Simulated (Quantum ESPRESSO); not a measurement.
# NaI (Fm-3m): functionals and potentials for phonons, part 4 of 6

Wanted: the same phonon run on NaI (Fm-3m) at several levels.

Quantum ESPRESSO 7.5; DFT LDA, scalar-relativistic, plane waves, PseudoDojo norm-conserving pseudopotentials.

So far, mean static dielectric tensor (ions relaxed, fixed cell): step 6 (zone-centre analysis) 6.95; step 12 (PBE D3(BJ) GBRV ultrasoft, cell volume +5.0 %, cutoff 45 Ry) 6.82.

### Step 14. Relaxation, Wu-Cohen GGA, GBRV ultrasoft

The potential files stay those of the level before; they were made for another functional, which input_dft overrides.

This step: DFT Wu-Cohen GGA, scalar-relativistic, plane waves, GBRV ultrasoft pseudopotentials (Quantum ESPRESSO 7.5).

Input file relax.in:

```
 &control
    calculation='vc-relax',
    prefix='x',
    outdir='./tmp',
    pseudo_dir='./pseudo',
    tprnfor=.true.,
    tstress=.true.,
    forc_conv_thr=2.0d-05,
    etot_conv_thr=1.0d-07,
    nstep=40,
 /
 &system
    ibrav=0,
    nat=2,
    ntyp=2,
    ecutwfc=54,
    ecutrho=324.0,
    input_dft='wc',
    occupations='fixed',
    nbnd=10,
 /
 &electrons
    conv_thr=1.0d-11,
    mixing_beta=0.7,
    electron_maxstep=100,
 /
 &ions
 /
 &cell
    press_conv_thr=0.2,
 /
ATOMIC_SPECIES
 Na     22.9898  Na.upf
 I     126.9045  I.upf
CELL_PARAMETERS angstrom
    -3.131362480    0.000000000    3.131362480
     0.000000000    3.131362480    3.131362480
    -3.131362480    3.131362480    0.000000000
ATOMIC_POSITIONS crystal
 Na     0.000000000   0.000000000   0.000000000
 I      0.500000000   0.500000000   0.500000000
K_POINTS automatic
 8 8 8 0 0 0
```

The run is started by

```sh
$ OMP_NUM_THREADS=1 mpirun -n 4 pw.x -nk 4 -in relax.in > relax.out
```

Output:

```text
[banners, grids, parts of the stress and lines that vanish by symmetry left out]
[banner, memory and clock lines left out]
Program PWSCF v.7.5

[...]
Exchange-correlation= WC
                           (   1   4  11   4   0   0   0)
[...]
kinetic-energy cutoff     =      54.0000  Ry
     charge density cutoff     =     324.0000  Ry
     scf convergence threshold =      1.0E-11
[...]
energy convergence thresh.=      1.0E-07
     force convergence thresh. =      2.0E-05
     press convergence thresh. =      2.0E-01
     Exchange-correlation= WC
                           (   1   4  11   4   0   0   0)
[...]
48 Sym. Ops., with inversion, found
[...]
number of k points=    29
[...]
End of self-consistent calculation
[...]
highest occupied, lowest unoccupied level (ev):     2.4671    6.2519
!    total energy              =    -160.87752307 Ry
[...]
press convergence thresh. =      2.0E-01
     Exchange-correlation= WC
                           (   1   4  11   4   0   0   0)
[...]
48 Sym. Ops., with inversion, found
[...]
number of k points=    29
[...]
c_bands:  1 eigenvalues not converged
     c_bands:  1 eigenvalues not converged
     c_bands:  1 eigenvalues not converged
     c_bands:  1 eigenvalues not converged
     c_bands:  1 eigenvalues not converged
[...]
End of self-consistent calculation
[...]
highest occupied, lowest unoccupied level (ev):     1.8194    5.3947
!    total energy              =    -160.87912657 Ry
[...]
convergence has been achieved in   9 iterations
[...]
atom    1 type  1   force =    -0.00000000   -0.00000000    0.00000000
     atom    2 type  2   force =     0.00000000    0.00000000   -0.00000000
     Total force =     0.000000     Total SCF correction =     0.000000
[...]
total   stress  (Ry/bohr**3)                   (kbar)     P=        0.04
[...]
XML data file, charge density, pseudopotentials, collected wavefunctions
```

Wall time 47 s (4 MPI ranks of Arm Neoverse V1, shared host); 3.1 min of CPU time.

Relaxation path:

```
step  energy less that of the first step (eV)  largest force (eV/Å)  pressure (GPa)  volume (Å³)
   1                                   0.0000                0.0000            1.53        61.41
   2                                  -0.0043                0.0000            1.35        61.89
   3                                  -0.0084                0.0000            1.16        62.42
   4                                  -0.0135                0.0000            0.88        63.22
   5                                  -0.0187                0.0000            0.50        64.43
   6                                  -0.0216                0.0000            0.04        66.13
   7                                  -0.0216                0.0000            0.00        66.28
   8                                  -0.0216                0.0000            0.00        66.29
   9                                  -0.0218                0.0000            0.00        66.29
```

```
conventional cell, symmetrised  before  after  change
                         a (Å)   6.263  6.424  +2.6 %
                         b (Å)   6.263  6.424  +2.6 %
                         c (Å)   6.263  6.424  +2.6 %
              volume (Å³/atom)   30.70  33.14  +7.9 %
```

The relaxed structure:

```
Na I
1.0
    -3.21216    0.00000    3.21216
     0.00000    3.21216    3.21216
    -3.21216    3.21216    0.00000
Na I
1 1
Direct
  0.00000 0.00000 0.00000
  0.50000 0.50000 0.50000
```

Numbers from this step:

```yaml
volume_per_atom: 33.14 Å³
pressure: 0.004 GPa
gap_on_the_k_mesh: 3.575 eV
```

The volume changes by +7.9 % from the cell with which this run began.

### Step 15. Self-consistent run for the response, Wu-Cohen GGA, GBRV ultrasoft

Input file scf.in:

```
 &control
    calculation='scf',
    prefix='x',
    outdir='./tmp',
    pseudo_dir='./pseudo',
    tprnfor=.true.,
    tstress=.true.,
 /
 &system
    ibrav=0,
    nat=2,
    ntyp=2,
    ecutwfc=45.0,
    ecutrho=270.0,
    input_dft='wc',
    occupations='fixed',
    nbnd=10,
 /
 &electrons
    conv_thr=1.0d-12,
    mixing_beta=0.7,
    electron_maxstep=100,
 /
ATOMIC_SPECIES
 Na     22.9898  Na.upf
 I     126.9045  I.upf
CELL_PARAMETERS angstrom
    -3.212156521    0.000000000    3.212156521
     0.000000000    3.212156521    3.212156521
    -3.212156521    3.212156521    0.000000000
ATOMIC_POSITIONS crystal
 Na     0.000000000   0.000000000   0.000000000
 I      0.500000000   0.500000000   0.500000000
K_POINTS automatic
 8 8 8 0 0 0
```

The run is started by

```sh
$ OMP_NUM_THREADS=1 mpirun -n 4 pw.x -nk 4 -in scf.in > scf.out
```

Output:

```text
[banners, grids, parts of the stress and lines that vanish by symmetry left out]
[banner, memory and clock lines left out]
Program PWSCF v.7.5

[...]
Exchange-correlation= WC
                           (   1   4  11   4   0   0   0)
[...]
kinetic-energy cutoff     =      45.0000  Ry
     charge density cutoff     =     270.0000  Ry
     scf convergence threshold =      1.0E-12
[...]
Exchange-correlation= WC
                           (   1   4  11   4   0   0   0)
[...]
48 Sym. Ops., with inversion, found
[...]
number of k points=    29
[...]
End of self-consistent calculation
[...]
highest occupied, lowest unoccupied level (ev):     1.8194    5.3951
!    total energy              =    -160.87903522 Ry
[...]
convergence has been achieved in  11 iterations
[...]
atom    1 type  1   force =     0.00000000    0.00000000   -0.00000000
     atom    2 type  2   force =     0.00000000   -0.00000000    0.00000000
     Total force =     0.000000     Total SCF correction =     0.000000
[...]
total   stress  (Ry/bohr**3)                   (kbar)     P=       -0.05
[...]
XML data file, charge density, pseudopotentials, collected wavefunctions
```

Run time: 7.2 s. Hardware: 4 MPI ranks; 28 s of CPU time.

Numbers from this step:

```
pressure          : -0.005 GPa
gap on the k-mesh : 3.576 eV
```

### Step 16. Zone-centre response, Wu-Cohen GGA, GBRV ultrasoft

It starts from a fresh copy of the ground state of step 15.

Input file ph.in:

```
phonons
 &inputph
    prefix='x',
    outdir='./tmp',
    fildyn='g.dyn',
    tr2_ph=1.0d-18,
    epsil=.true.,
 /
0.000000000000 0.000000000000 0.000000000000
```

The run is started by

```sh
$ OMP_NUM_THREADS=1 mpirun -n 4 ph.x -nk 4 -in ph.in > ph.out
```

Output:

```text
[banners, grids, parts of the stress and lines that vanish by symmetry left out]
[banner, memory and clock lines left out]
Program PHONON v.7.5

[...]
Exchange-correlation= WC
                           (   1   4  11   4   0   0   0)
[...]
kinetic-energy cut-off    =      45.0000  Ry
     charge density cut-off    =     270.0000  Ry
     convergence threshold     =      1.0E-18
[...]
Exchange-correlation= WC
                           (   1   4  11   4   0   0   0)
[...]
q = (   0.0000000   0.0000000   0.0000000 )
     49 Sym.Ops. (with q -> -q+G )
     G cutoff =  503.9938  (  33487 G-vectors)     FFT grid: ( 45, 45, 45)
     G cutoff =  335.9958  (  18149 G-vectors)  smooth grid: ( 40, 40, 40)
     number of k points=    29
[...]
Mode symmetry, O_h (m-3m)  point group:
[...]
Dielectric constant
[...]
End of electric fields calculation
          Dielectric constant in cartesian axis
[...]
Ey  (        0.00000        1.18553       -0.00000 )
      Ez  (        0.00000       -0.00000        1.18553 )
           atom    2  I     Mean Z*:       -1.18774
      Ex  (       -1.18774       -0.00000        0.00000 )
      Ey  (       -0.00000       -1.18774       -0.00000 )
      Ez  (        0.00000       -0.00000       -1.18774 )
          Effective charges Sum: Mean:       -0.00221
[...]
Effective charges (d Force / dE) in cartesian axis with asr applied:
           atom    1  Na    Mean Z*:        1.18664
[...]
atom    2  I     Mean Z*:       -1.18664
[...]
q = (    0.000000000   0.000000000   0.000000000 )
[...]
freq (    1) =       0.059709 [THz] =       1.991670 [cm-1]
     freq (    2) =       0.059709 [THz] =       1.991670 [cm-1]
     freq (    3) =       0.059709 [THz] =       1.991670 [cm-1]
     freq (    4) =       3.530285 [THz] =     117.757623 [cm-1]
     freq (    5) =       3.530285 [THz] =     117.757623 [cm-1]
     freq (    6) =       3.530285 [THz] =     117.757623 [cm-1]
[...]
Mode symmetry, O_h (m-3m)  point group:
     freq (   1-   3) =          2.0  [cm-1]   --> T_1u G_15  G_4- I
     freq (   4-   6) =        117.8  [cm-1]   --> T_1u G_15  G_4- I
```

It took 2 min on 4 MPI ranks; 7.9 min of CPU time.

Numbers from this step:

- miss of the charge sum rule: 0.002210 e
- largest acoustic frequency at the zone centre before the sum rule: 1.99 cm⁻¹
- highest optical zone-centre mode (no LO-TO term): 117.8 cm⁻¹
- lowest optical zone-centre mode: 117.8 cm⁻¹
- mean high-frequency dielectric constant: 3.470
- largest Born charge in size (third of the trace): 1.188 e

Born charge (rows field, columns displacement), before the sum rule (e), principal values of the symmetric part by kind of site:

```
atom  atoms with these values    low  middle   high   mean
 Na1                        1   1.19    1.19   1.19   1.19
  I2                        1  -1.19   -1.19  -1.19  -1.19
```

In full for I2:

```
-1.19  0.00  0.00
 0.00 -1.19  0.00
 0.00  0.00 -1.19
```

The acoustic modes at Γ come out as far as 2.0 cm⁻¹ from zero, where they should vanish, a small numerical error; the Born charges miss their sum rule by 0.0022 e, which is good.

### Step 17. Modes with the sum rule, Wu-Cohen GGA, GBRV ultrasoft

Input file dynmat.in:

```
 &input
    fildyn='g.dyn',
    asr='simple',
    fileig='dynmat.eig',
    lperm=.true.,
 /
```

The run is started by

```sh
$ dynmat.x -in dynmat.in > dynmat.out
```

Output:

```text
[banners, grids, parts of the stress and lines that vanish by symmetry left out]
[banner, memory and clock lines left out]
Program DYNMAT v.7.5

     Reading Dynamical Matrix from file g.dyn
     ...Force constants read
     ...epsilon and Z* read
     A direction for q was not specified:TO-LO splitting will be absent

     Polarizability (A^3 units)
     multiply by 0.548494 for Clausius-Mossotti correction
        13.026369    0.000000    0.000000
         0.000000   13.026369   -0.000000
[...]
IR activities are in (D/A)^2/amu units

# mode   [cm-1]    [THz]      IR
    1     -0.00   -0.0000    0.0000
    2     -0.00   -0.0000    0.0000
    3      0.00    0.0000    0.0000
    4    117.70    3.5286    1.6691
    5    117.70    3.5286    1.6691
    6    117.70    3.5286    1.6691

Electronic dielectric permittivity tensor (relative, adimensional)
[...]
... with zone-center polar mode contributions
[...]
-0.000000    7.346108   -0.000000
         0.000000   -0.000000    7.346108
```

Elapsed: 0.46 s, on 1 thread.

This step gave:

```yaml
highest_optical_zone_centre_mode_no_lo_to_term: 117.7 cm⁻¹
lowest_optical_zone_centre_mode: 117.7 cm⁻¹
mean_static_dielectric_constant: 7.346
```

Unit eigenvectors of the mass-weighted matrix after the sum rule; no LO-TO term. The modes at Γ (shares of kinetic energy by element, %):

```
mode  frequency (cm⁻¹)  symmetry  Na %  I %
   1               0.0  acoustic    15   85
   2               0.0  acoustic    15   85
   3               0.0  acoustic    15   85
   4             117.7       T1u    85   15
   5             117.7       T1u    85   15
   6             117.7       T1u    85   15
```

With Wu-Cohen GGA and GBRV ultrasoft the highest optical mode lies at 118 cm⁻¹, -9.6 % from the first level, in a cell 7.9 % larger.

### Step 18. Check by a frozen phonon, Wu-Cohen GGA, GBRV ultrasoft

The atoms are moved along one mode, by 0.015 Å at most in any Cartesian component, and the restoring forces give its frequency without the response code: a check of the response kernel of this functional.

Input file frozen.in:

```
 &control
    calculation='scf',
    prefix='x',
    outdir='./tmp',
    pseudo_dir='./pseudo',
    tprnfor=.true.,
 /
 &system
    ibrav=0,
    nat=2,
    ntyp=2,
    ecutwfc=45.0,
    ecutrho=270.0,
    input_dft='wc',
    occupations='fixed',
    nbnd=10,
 /
 &electrons
    conv_thr=1.0d-11,
    mixing_beta=0.7,
    electron_maxstep=100,
 /
ATOMIC_SPECIES
 Na     22.9898  Na.upf
 I     126.9045  I.upf
CELL_PARAMETERS angstrom
    -3.212156521    0.000000000    3.212156521
     0.000000000    3.212156521    3.212156521
    -3.212156521    3.212156521    0.000000000
ATOMIC_POSITIONS crystal
 Na     0.002334880   0.002334880  -0.002334880
 I      0.499577038   0.499577038   0.500422962
K_POINTS automatic
 8 8 8 0 0 0
```

The run is started by

```sh
$ OMP_NUM_THREADS=1 mpirun -n 4 pw.x -nk 4 -in frozen.in > frozen.out
```

Output:

```text
[banners, grids, parts of the stress and lines that vanish by symmetry left out]
[banner, memory and clock lines left out]
Program PWSCF v.7.5

[...]
Exchange-correlation= WC
                           (   1   4  11   4   0   0   0)
[...]
kinetic-energy cutoff     =      45.0000  Ry
     charge density cutoff     =     270.0000  Ry
     scf convergence threshold =      1.0E-11
[...]
Exchange-correlation= WC
                           (   1   4  11   4   0   0   0)
[...]
8 Sym. Ops. (no inversion) found
[...]
number of k points=    59
[...]
End of self-consistent calculation
[...]
highest occupied, lowest unoccupied level (ev):     1.8194    5.3951
!    total energy              =    -160.87902376 Ry
[...]
convergence has been achieved in  10 iterations
[...]
atom    1 type  1   force =    -0.00000000   -0.00000000   -0.00068471
     atom    2 type  2   force =     0.00000000    0.00000000    0.00068471
     Total force =     0.000968     Total SCF correction =     0.000000

     XML data file, charge density, pseudopotentials, collected wavefunctions
```

It took 11 s on 4 MPI ranks.

Read from the output:

```yaml
frequency_from_the_forces: 117.8 cm⁻¹
frequency_from_linear_response: 117.7 cm⁻¹
```

The forces give 117.8 cm⁻¹ against 117.7 cm⁻¹ from linear response after the sum rule.

### Step 19. Relaxation, vdW-DF-cx, GBRV ultrasoft

The potential files stay those of the level before; they were made for another functional, which input_dft overrides.

This step: DFT vdW-DF-cx, scalar-relativistic, plane waves, GBRV ultrasoft pseudopotentials (Quantum ESPRESSO 7.5).

relax.in, as its differences from that of step 14:

```diff
@@ -17,3 +17,3 @@
     ecutrho=324.0,
-    input_dft='wc',
+    input_dft='vdw-df-cx',
     occupations='fixed',
```

The run is started by

```sh
$ OMP_NUM_THREADS=1 mpirun -n 4 pw.x -nk 4 -in relax.in > relax.out
```

Output:

```text
[banners, grids, parts of the stress and lines that vanish by symmetry left out]
[banner, memory and clock lines left out]
Program PWSCF v.7.5

[...]
Exchange-correlation= VDW-DF-CX
                           (   1   4  27   0   1   0   0)
[...]
kinetic-energy cutoff     =      54.0000  Ry
     charge density cutoff     =     324.0000  Ry
     scf convergence threshold =      1.0E-11
[...]
energy convergence thresh.=      1.0E-07
     force convergence thresh. =      2.0E-05
     press convergence thresh. =      2.0E-01
     Exchange-correlation= VDW-DF-CX
                           (   1   4  27   0   1   0   0)
[...]
48 Sym. Ops., with inversion, found
[...]
number of k points=    29
[...]
End of self-consistent calculation
[...]
highest occupied, lowest unoccupied level (ev):     2.5075    6.5258
[...]
press convergence thresh. =      2.0E-01
     Exchange-correlation= VDW-DF-CX
                           (   1   4  27   0   1   0   0)
[...]
48 Sym. Ops., with inversion, found
[...]
number of k points=    29
[...]
c_bands:  1 eigenvalues not converged
     c_bands:  1 eigenvalues not converged
     c_bands:  1 eigenvalues not converged
     c_bands:  1 eigenvalues not converged
[...]
End of self-consistent calculation
[...]
highest occupied, lowest unoccupied level (ev):     1.7074    5.4584
!    total energy              =    -160.78695358 Ry
[...]
convergence has been achieved in  11 iterations
[...]
atom    1 type  1   force =     0.00000000   -0.00000000   -0.00000000
     atom    2 type  2   force =    -0.00000000    0.00000000    0.00000000
     Total force =     0.000000     Total SCF correction =     0.000000
[...]
total   stress  (Ry/bohr**3)                   (kbar)     P=       -0.00
[...]
XML data file, charge density, pseudopotentials, collected wavefunctions
```

Elapsed: 94 s, on 4 MPI ranks.

Relaxation path:

```
step  energy less that of the first step (eV)  largest force (eV/Å)  pressure (GPa)  volume (Å³)
   1                                   0.0000                0.0000            1.96        61.41
   2                                  -0.0071                0.0000            1.72        62.03
   3                                  -0.0138                0.0000            1.46        62.71
   4                                  -0.0221                0.0000            1.10        63.74
   5                                  -0.0304                0.0000            0.60        65.31
   6                                  -0.0345                0.0000            0.06        67.35
   7                                  -0.0345                0.0000            0.00        67.57
   8                                  -0.0345                0.0000            0.00        67.58
   9                                  -0.0349                0.0000            0.00        67.58
```

```
conventional cell, symmetrised  before  after   change
                         a (Å)   6.263  6.466   +3.2 %
                         b (Å)   6.263  6.466   +3.2 %
                         c (Å)   6.263  6.466   +3.2 %
              volume (Å³/atom)   30.70  33.79  +10.1 %
```

The relaxed structure:

```cif
data_structure
_symmetry_space_group_name_H-M 'P 1'
_symmetry_Int_Tables_number 1
_cell_length_a 4.5721
_cell_length_b 4.5721
_cell_length_c 4.5721
_cell_angle_alpha 60.000
_cell_angle_beta 60.000
_cell_angle_gamma 60.000
_cell_volume 67.58
loop_
_atom_site_label
_atom_site_type_symbol
_atom_site_fract_x
_atom_site_fract_y
_atom_site_fract_z
_atom_site_occupancy
Na1 Na 0.00000 0.00000 0.00000 1
I2 I 0.50000 0.50000 0.50000 1
```

This step gave:

| Item | Value |
| --- | --- |
| volume per atom | 33.79 Å³ |
| pressure | 0 GPa |
| gap on the k-mesh | 3.751 eV |

The volume changes by +10.1 % from the cell with which this run began.

### Step 20. Self-consistent run for the response, vdW-DF-cx, GBRV ultrasoft

scf.in, as its differences from that of step 15:

```diff
@@ -14,3 +14,3 @@
     ecutrho=270.0,
-    input_dft='wc',
+    input_dft='vdw-df-cx',
     occupations='fixed',
@@ -27,5 +27,5 @@
 CELL_PARAMETERS angstrom
-    -3.212156521    0.000000000    3.212156521
-     0.000000000    3.212156521    3.212156521
-    -3.212156521    3.212156521    0.000000000
+    -3.232974440    0.000000000    3.232974440
+     0.000000000    3.232974440    3.232974440
+    -3.232974440    3.232974440    0.000000000
 ATOMIC_POSITIONS crystal
```

The run is started by

```sh
$ OMP_NUM_THREADS=1 mpirun -n 4 pw.x -nk 4 -in scf.in > scf.out
```

Output:

```text
[banners, grids, parts of the stress and lines that vanish by symmetry left out]
[banner, memory and clock lines left out]
Program PWSCF v.7.5

[...]
Exchange-correlation= VDW-DF-CX
                           (   1   4  27   0   1   0   0)
[...]
kinetic-energy cutoff     =      45.0000  Ry
     charge density cutoff     =     270.0000  Ry
     scf convergence threshold =      1.0E-12
[...]
Exchange-correlation= VDW-DF-CX
                           (   1   4  27   0   1   0   0)
[...]
48 Sym. Ops., with inversion, found
[...]
number of k points=    29
[...]
End of self-consistent calculation
[...]
highest occupied, lowest unoccupied level (ev):     1.7077    5.4593
!    total energy              =    -160.78688792 Ry
[...]
convergence has been achieved in  10 iterations
[...]
atom    1 type  1   force =     0.00000000    0.00000000    0.00000000
     atom    2 type  2   force =     0.00000000    0.00000000    0.00000000
     Total force =     0.000000     Total SCF correction =     0.000000
[...]
total   stress  (Ry/bohr**3)                   (kbar)     P=        0.05
[...]
XML data file, charge density, pseudopotentials, collected wavefunctions
```

Run time: 24 s. Hardware: 4 MPI ranks; 95 s of CPU time.

This step gave:

- pressure: 0.005 GPa
- gap on the k-mesh: 3.752 eV

(Part 4 of 6 ends here.)

[Host names and launcher messages were left out of these logs when they were recorded.]

[Logs are printed without paths, hosts, clocks, repeated set-up lines and the standing remarks that a program may print on its own settings, such as how far it seeks lower states.]

[Hosts, paths, dates, database ids (printed as entryN), source tags and the programs' standing remarks are cut or masked in the printed files.]
